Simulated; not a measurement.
# KF (Fm-3m): K_i (8-fold void), q = +1

One charge state (+1) of a self-interstitial in KF (Fm-3m), run in a cell of 54 host atoms with 1 K put in.

Method: plane-wave PAW DFT, PBEsol and HSE06; relaxation and single points of a defect supercell at fixed charge in a uniform background.

### 1. The structure

The cell holds 55 atoms: 28 K and 27 F. Cell: a = 11.262 Å, b = 11.262 Å, c = 11.262 Å, α = 60.0°, β = 60.0°, γ = 60.0°. It derives from KF (space group Fm-3m). Nearest the centre at fractional (0.750, 0.750, 0.083): K55 at 0.00 Å, F54 at 2.30 Å, K49 at 2.30 Å, F32 at 2.30 Å, F44 at 2.30 Å, K13 at 2.30 Å, K37 at 2.30 Å, K51 at 2.30 Å. The cell carries charge +1.

As a file:

```xyz
55
Lattice="0.0000 7.9632 7.9632 7.9632 0.0000 7.9632 7.9632 7.9632 0.0000" Properties=species:S:1:pos:R:3 pbc="T T T"
K     0.0000    0.0000    0.0000
F     2.6544    2.6544    2.6544
K     2.6544    2.6544    0.0000
F     5.3088    5.3088    2.6544
K     5.3088    5.3088    0.0000
F     7.9632    7.9632    2.6544
K     2.6544    0.0000    2.6544
F     5.3088    2.6544    5.3088
K     5.3088    2.6544    2.6544
F     7.9632    5.3088    5.3088
K     7.9632    5.3088    2.6544
F    10.6177    7.9632    5.3088
K     5.3088    0.0000    5.3088
F     7.9632    2.6544    7.9632
K     7.9632    2.6544    5.3088
F    10.6177    5.3088    7.9632
K    10.6177    5.3088    5.3088
F    13.2721    7.9632    7.9632
K     0.0000    2.6544    2.6544
F     2.6544    5.3088    5.3088
K     2.6544    5.3088    2.6544
F     5.3088    7.9632    5.3088
K     5.3088    7.9632    2.6544
F     7.9632   10.6177    5.3088
K     2.6544    2.6544    5.3088
F     5.3088    5.3088    7.9632
K     5.3088    5.3088    5.3088
F     7.9632    7.9632    7.9632
K     7.9632    7.9632    5.3088
F    10.6177   10.6177    7.9632
K     5.3088    2.6544    7.9632
F     7.9632    5.3088   10.6177
K     7.9632    5.3088    7.9632
F    10.6177    7.9632   10.6177
K    10.6177    7.9632    7.9632
F    13.2721   10.6177   10.6177
K     0.0000    5.3088    5.3088
F     2.6544    7.9632    7.9632
K     2.6544    7.9632    5.3088
F     5.3088   10.6177    7.9632
K     5.3088   10.6177    5.3088
F     7.9632   13.2721    7.9632
K     2.6544    5.3088    7.9632
F     5.3088    7.9632   10.6177
K     5.3088    7.9632    7.9632
F     7.9632   10.6177   10.6177
K     7.9632   10.6177    7.9632
F    10.6177   13.2721   10.6177
K     5.3088    5.3088   10.6177
F     7.9632    7.9632   13.2721
K     7.9632    7.9632   10.6177
F    10.6177   10.6177   13.2721
K    10.6177   10.6177   10.6177
F    13.2721   13.2721   13.2721
K     6.6360    6.6360   11.9449
```

Known beforehand: the electronic dielectric constant, 2.02, and the static one, 6.21, from a response run on this crystal (DFPT, PBEsol) at that run's own cell.

The cell's shortest repeat is 11.3 Å.

### 2. Geometry, PBEsol

Random displacements of about 0.05 Å break the site symmetry at the start, so that the relaxation can reach a distorted minimum if there is one. Forces are taken at one point at (¼, ¼, ¼). The cell holds 1 electron fewer than the neutral one, with a uniform background that keeps it neutral on the whole.

The input, qp1.relax/input.yaml:

```yaml
crystal:
  lattice:
    - [0.0, 2.6544134, 2.6544134]
    - [2.6544134, 0.0, 2.6544134]
    - [2.6544134, 2.6544134, 0.0]
  atoms:
    - { symbol: K, position: [0.0, 0.0, 0.0] }
    - { symbol: F, position: [0.5, 0.5, 0.5] }
  supercell: [3, 3, 3]
  defects: [{ interstitial: { symbol: K, position: [0.75, 0.75, 0.083333] } }]
total_charge: 1
basis:
  ecutwfc: 420
  xc_grid: 2
hamiltonian:
  xc: pbesol
  pseudopotentials: { kind: paw, paw: { folder: soft_1 }, xc_functional: pbe }
kpoints:
  mp_grid: { grid: [1, 1, 1], shift: [0.25, 0.25, 0.25] }
scf:
  occupations: { method: fixed }
  max_iter: 60
output:
  forces: true
  charged_corrections:
    epsilon: 2.02
    static_epsilon: 6.21
    defect_position: [0.75, 0.75, 0.083333]
relax:
  f_tol: 0.02
  max_steps: 60
  random_displacement: { amplitude: 0.05, seed: 7740 }
checkpoint:
  write: "../qp1.relax.run"
  compress: false
  write_wavefunctions: true
  write_every: 100000
```

Launch:

```sh
dft run input.yaml --threads 4 --pin off --max-ram 14131MiB --backend cpu --events-out ev --progress --plain --runs-dir out
```

Numbers of over 12 decimals in the logs are rounded to 6 here.

Log:

```text
[... repeated set-up lines and file paths are left out, and long positions are rounded to six places ...]
Engine: dft, aarch64-unknown-linux-gnu
Pseudopotentials: kind: paw
Pseudopotential: K, paw, valence charge 9, recommended cutoff 420 eV (normal), soft_1/K.paw
Pseudopotential: F, paw, valence charge 7, recommended cutoff 420 eV (normal), soft_1/F.paw
Functional definition: PBEsol
  exchange = pbesol_x
  correlation = pbesol_c
Crystal: 55 atoms, lattice volume = 1009.949 Å³
Basis set: ecut = 420 eV, 19795 PW (Γ), exchange–correlation on 160×160×160 points (8 copies of the dense FFT grid, shifted against one another)
Bands: 275, of which v1, the nominal top of the filled ones, is band 220 counted from 1 (219 counted from 0)
Symmetry: 1 space group operations
k-points: 1
Non-local potential: K, projectors of the file, l = 0: 3, l = 1: 2, l = 2: 2
Non-local potential: F, projectors of the file, l = 0: 2, l = 1: 2, l = 2: 1
PAW form: soft (Blöchl's): semilocal exchange-correlation on the pseudo side does not see the compensation charge
PAW frozen core: K, regenerated for the run's functional, and the local potential with it (the file was generated under x = pbe(κ = 0.804, μ = 0.219515), c = pbe(β = 0.066725))
PAW frozen core: F, regenerated for the run's functional, and the local potential with it (the file was generated under x = pbe(κ = 0.804, μ = 0.219515), c = pbe(β = 0.066725))
PAW one-centre angular grid: K, 110 points (default); XC on 64 Gauss nodes
PAW one-centre angular grid: F, 110 points (default); XC on 64 Gauss nodes
Initial density: superposition of atomic densities (chi_scale 0.1, normalization cell, long waves kept (reshape's long-wave potential 0.36 eV rms))
Initial wavefunctions: pseudopotential atomic-orbital guess
Functional: x = pbesol(κ = 0.804, μ = 0.123457), c = pbesol(β = 0.046)
SCF iter   1: F=—  HF=-64232.605749 eV  |F-HF|=—  |Δ(HF+E_count)|=         —  Δρ=2.33e-1  dr2=5.90e2  ethr=3.10e-3  ⟨swp⟩=6.0  Hψ=1292  notcnv=0  defer=53
preconditioner: auto → Resta (q_TF=auto, 2.375 Å⁻¹)  ε∞=3.4  [insulator: Δε(μ)=0.064 eV  Ē_g=14.769 eV  n_scr=258 (ndim 8)  ℏωp=22.7 eV  f_vac=0.000  ε∞_Penn≈3.4]
SCF iter   2: F=—  HF=-64160.009330 eV  |F-HF|=—  |Δ(HF+E_count)|=    7.26e1  Δρ=1.28e-1  dr2=9.63e1  ethr=3.10e-3  ⟨swp⟩=6.0  Hψ=618  notcnv=0  defer=52
SCF iter   3: F=—  HF=-64135.064527 eV  |F-HF|=—  |Δ(HF+E_count)|=    2.49e1  Δρ=3.33e-2  dr2=1.09e1  ethr=3.10e-3  ⟨swp⟩=4.0  Hψ=581  notcnv=0  defer=50
SCF iter   4: F=—  HF=-64132.931634 eV  |F-HF|=—  |Δ(HF+E_count)|=    2.13e0  Δρ=1.30e-2  dr2=1.27e0  ethr=2.47e-3  ⟨swp⟩=6.0  Hψ=475  notcnv=0  defer=52
SCF iter   5: F=—  HF=-64132.987378 eV  |F-HF|=—  |Δ(HF+E_count)|=   5.57e-2  Δρ=7.82e-3  dr2=4.87e-1  ethr=2.90e-4  ⟨swp⟩=3.0  Hψ=556  notcnv=0  defer=53
SCF iter   6: F=—  HF=-64132.990941 eV  |F-HF|=—  |Δ(HF+E_count)|=   3.56e-3  Δρ=1.78e-3  dr2=2.93e-2  ethr=1.11e-4  ⟨swp⟩=4.0  Hψ=464  notcnv=0  defer=53
SCF iter   7: F=—  HF=-64133.022844 eV  |F-HF|=—  |Δ(HF+E_count)|=   3.19e-2  Δρ=4.01e-4  dr2=2.01e-3  ethr=6.65e-6  ⟨swp⟩=3.0  Hψ=394  notcnv=0  defer=53
SCF iter   8: F=—  HF=-64133.028720 eV  |F-HF|=—  |Δ(HF+E_count)|=   5.88e-3  Δρ=2.68e-4  dr2=5.38e-4  ethr=4.56e-7  ⟨swp⟩=2.0  Hψ=469  notcnv=0  defer=53
SCF iter   9: F=—  HF=-64133.028753 eV  |F-HF|=—  |Δ(HF+E_count)|=   3.34e-5  Δρ=1.01e-4  dr2=1.02e-4  ethr=1.22e-7  ⟨swp⟩=2.0  Hψ=415  notcnv=0  defer=53
SCF iter  10: F=-64133.028771 eV  HF=-64133.028771 eV  |F-HF|=7.21e-7  |Δ(HF+E_count)|=   1.77e-5  Δρ=2.13e-5  dr2=4.89e-6  ethr=2.27e-9  ⟨swp⟩=3.0  Hψ=921  notcnv=0
SCF 1 converged in 10 iterations: F = -64133.028771 eV  dr2 = 4.89e-6
  greatest PAW one-centre occupation: 0.988 electrons in one spin orbital (limit 2), on the K atom at site 54 (counted from 0), in its partial waves of l = 0
relax step   1: F+E_penalty+E_count = -64133.02877143 eV  Δ(F+E_penalty+E_count) = +0.000e0 eV  max|allowed force component| = 3.025e0 eV/Å  Δτ_max = 0.0000 Å  (10 SCF iters, dr2 threshold 1.00e-5 eV, accepted)
[... the SCF cycles and remarks between the steps are left out from here to the last step ...]
relax step   2: F+E_penalty+E_count = -64135.51063042 eV  Δ(F+E_penalty+E_count) = -2.482e0 eV  max|allowed force component| = 1.250e0 eV/Å  Δτ_max = 0.1950 Å  (6 SCF iters, dr2 threshold 1.00e-4 eV, accepted)
relax step   3: F+E_penalty+E_count = -64136.51841468 eV  Δ(F+E_penalty+E_count) = -1.008e0 eV  max|allowed force component| = 3.528e-1 eV/Å  Δτ_max = 0.2000 Å  (6 SCF iters, dr2 threshold 9.77e-5 eV, accepted)
relax step   4: F+E_penalty+E_count = -64136.64123063 eV  Δ(F+E_penalty+E_count) = -1.228e-1 eV  max|allowed force component| = 8.867e-3 eV/Å  Δτ_max = 0.1121 Å  (6 SCF iters, dr2 threshold 9.91e-6 eV, accepted)
iter 1 solved again at ethr=7.26e-10 eV; its pass at ethr=3.10e-3 eV (dr2=3.20e-6 eV) is discarded
SCF iter   1: F=—  HF=-64136.641235 eV  |F-HF|=—  |Δ(HF+E_count)|=         —  Δρ=1.95e-5  dr2=3.20e-6  ethr=7.26e-10  ⟨swp⟩=1.0  Hψ=671  notcnv=0  defer=53
SCF iter   2: F=—  HF=-64136.641231 eV  |F-HF|=—  |Δ(HF+E_count)|=   4.23e-6  Δρ=9.66e-6  dr2=1.12e-6  ethr=7.26e-10  ⟨swp⟩=2.0  Hψ=447  notcnv=0  defer=53
SCF iter   3: F=—  HF=-64136.641232 eV  |F-HF|=—  |Δ(HF+E_count)|=   9.49e-7  Δρ=5.48e-6  dr2=3.75e-7  ethr=2.54e-10  ⟨swp⟩=2.0  Hψ=419  notcnv=0  defer=53
SCF iter   4: F=-64136.641232 eV  HF=-64136.641232 eV  |F-HF|=9.44e-9  |Δ(HF+E_count)|=   4.53e-7  Δρ=9.17e-7  dr2=9.46e-9  ethr=2.27e-11  ⟨swp⟩=2.0  Hψ=860  notcnv=0
SCF 5 converged in 4 iterations: F = -64136.641232 eV  dr2 = 9.46e-9
relax step   5: F+E_penalty+E_count = -64136.64123197 eV  Δ(F+E_penalty+E_count) = -1.339e-6 eV  max|allowed force component| = 8.808e-3 eV/Å  Δτ_max = 0.0000 Å  (4 SCF iters, accepted)
NSCF: frozen V_eff on 1 k-points
the band table was solved once a step of the walk had ended and its energy, with any forces and stress, was formed, with the checks that follow a solve (1185 applications of the Hamiltonian). They found nothing against the state; [...]
SCF converged after 4 iterations
Free energy (F): -64136.641232 eV
Harris-Foulkes:  -64136.641232 eV  (|F-HF|=9.44e-9)
Internal energy: -64136.641232 eV  (E = F + TS)
E sigma→0 (E₀):  -64136.641232 eV
Fermi energy:    1.765017 eV
--- Per-component energies (eV) ---
  E_band       = -3321.516491
  E_kinetic    = 12494.790853
  E_local      = -30149.210833  (includes V_loc(G=0)·N_el)
  E_nonlocal   = 2738.110721
  E_hartree    = 10831.022813
  E_xc         = -5822.576979
  E_vxc        = -7279.162851  (∫ρ·V_xc dr)
  E_paw        = -26678.405638  (= ΣΔE_a)
  E_vpaw       = -2788.110108  (= ΣTr[D̂ρ^β])
  E_aug_tail   = 0.018701  (compensation charges beyond the density's cutoff)
  E_ewald      = -27554.557610
  E_core_change = 4.166740  (= ΣΔE_core)
  E_smearing   = -0.000000  (= −TS)
  E_closure    = -0.000000  (closes the sum)
  E_deformation_potential = 13.448881  (in the stress; not in F)
  Σ components = -64136.641232   (vs F -64136.641232, Δ=0.00e0)
--- Forces (eV/Å), atoms counted from 1 ---
  atom   1  K     -0.00127031    -0.00146834     0.00183090
  atom   2  F     -0.00108525     0.00103574    -0.00160510
  [... 10 atoms left out ...]
  atom  13  K     -0.00219059     0.00252414     0.00294692
  [... 18 atoms left out ...]
  atom  32  F     -0.00090862     0.00252767     0.00391139
  [... 4 atoms left out ...]
  atom  37  K      0.00129450     0.00065815     0.00286612
  [... 6 atoms left out ...]
  atom  44  F      0.00297982    -0.00128057     0.00150827
  [... 3 atoms left out ...]
  atom  48  F     -0.00241464    -0.00102330     0.00057522
  atom  49  K     -0.00249519    -0.00041807    -0.00005928
  atom  50  F     -0.00155646    -0.00563564    -0.00358018
  atom  51  K      0.00226888     0.00371273    -0.00145269
  [... 2 atoms left out ...]
  atom  54  F      0.00294731     0.00304248    -0.00160315
  atom  55  K     -0.00880796     0.00032004    -0.00528643
  max |Σ_I F_I| component: 1.27e-5 eV/Å
--- Charged-cell corrections in eV (Makov–Payne, q = +1.000 e, ε = 6.210) ---
  F (periodic)     = -64136.641232  (uncorrected; the corrections below are reported, never added to it)
  E_corr1          = +0.333762  (monopole, q²α_M/2εL)
  F Makov-Payne    = -64136.307470  (F + E_corr1; no measured alignment; for a localised charge, not one spread in a band: unchecked)
  no potential alignment in this run, which stands beside a crystal: run the host's input off dft write-host-input, and read the two finished runs by dft place-levels (neither reads a slab, a wire or a sheet, whose cell leaves a vacuum)
--- Band table (eV) ---
  k-point 0: bands = ["-25.0814", "-24.7002", "-24.6910", "-24.6885", [... 267 left out ...] "12.3252", "12.3810", "12.5393", "12.5399"]
--- Relaxed structure (5 steps of the walk, 5 accepted, 0 SCFs on fresh bases) ---
  F+E_penalty+E_count = -64136.64123197 eV   max|allowed force component| = 8.808e-3 eV/Å
  atoms:
    - { symbol: K, position: [0.002144, 0.001773, -0.000900] }
    - { symbol: F, position: [0.167256, 0.167259, 0.165530] }
    [... 10 atoms left out ...]
    - { symbol: K, position: [0.052375, 0.648512, -0.017673] }
    [... 18 atoms left out ...]
    - { symbol: F, position: [0.492654, 0.835186, 0.168794] }
    [... 4 atoms left out ...]
    - { symbol: K, position: [0.648609, 0.052896, -0.018233] }
    [... 6 atoms left out ...]
    - { symbol: F, position: [0.835240, 0.493272, 0.168467] }
    [... 3 atoms left out ...]
    - { symbol: F, position: [0.834846, 0.496482, 0.830135] }
    - { symbol: K, position: [0.649094, 0.648760, -0.017317] }
    - { symbol: F, position: [0.836034, 0.835294, 0.169047] }
    - { symbol: K, position: [0.648845, 0.648509, 0.385702] }
    [... 2 atoms left out ...]
    - { symbol: F, position: [0.835304, 0.835430, 0.826034] }
    - { symbol: K, position: [0.749741, 0.750569, 0.083148] }
```

Wall time 52 s (4 threads of Arm Neoverse V2, shared host); peak memory 1.8 GiB.

The steps of the relaxation:

| step | energy less that of the first step (eV) | largest force component (eV/Å) |
| --- | --- | --- |
| 1 | 0.0000 | 3.0249 |
| 2 | -2.4819 | 1.2503 |
| 3 | -3.4896 | 0.3528 |
| 4 | -3.6125 | 0.0089 |
| 5 | -3.6125 | 0.0088 |

The atoms that moved most (Å, from the sites as typed, ahead of the random displacement, the mean shift of all atoms taken out):

| atom | dx | dy | dz | length |
| --- | --- | --- | --- | --- |
| K37 | 0.281 | -0.285 | 0.282 | 0.490 |
| K51 | 0.278 | 0.279 | -0.282 | 0.484 |
| K13 | -0.280 | 0.280 | 0.277 | 0.483 |
| K49 | -0.275 | -0.274 | -0.278 | 0.478 |
| F50 | 0.040 | 0.044 | 0.042 | 0.073 |
| F32 | 0.037 | -0.038 | -0.039 | 0.066 |
| F54 | -0.036 | -0.039 | 0.037 | 0.065 |
| F44 | -0.034 | 0.033 | -0.034 | 0.058 |

The largest force component ends at 0.0088 eV/Å, within the tolerance of 0.02 eV/Å. The energy fell by 3.61 eV, counted from the randomly displaced start.

Neighbours of K55 at the end:

| atom | distance (Å) |
| --- | --- |
| F50 | 2.362 |
| F32 | 2.364 |
| F54 | 2.364 |
| F44 | 2.366 |
| K37 | 2.780 |
| K51 | 2.782 |
| K13 | 2.783 |
| K49 | 2.785 |

(Continued in part 2 of 2.)

[Logs are printed without paths, hosts, clocks, repeated set-up lines and the standing remarks that a program may print on its own settings, such as how far it seeks lower states.]

[Hosts, paths, dates, database ids (printed as entryN), source tags and the programs' standing remarks are cut or masked in the printed files.]

[A defect's name tells the site on which it was built; relaxed atoms can leave that site.]

[For some hosts the program warned that the k-mesh of the response run may be too coarse for force constants and the static dielectric constant; such warnings are not shown here.]
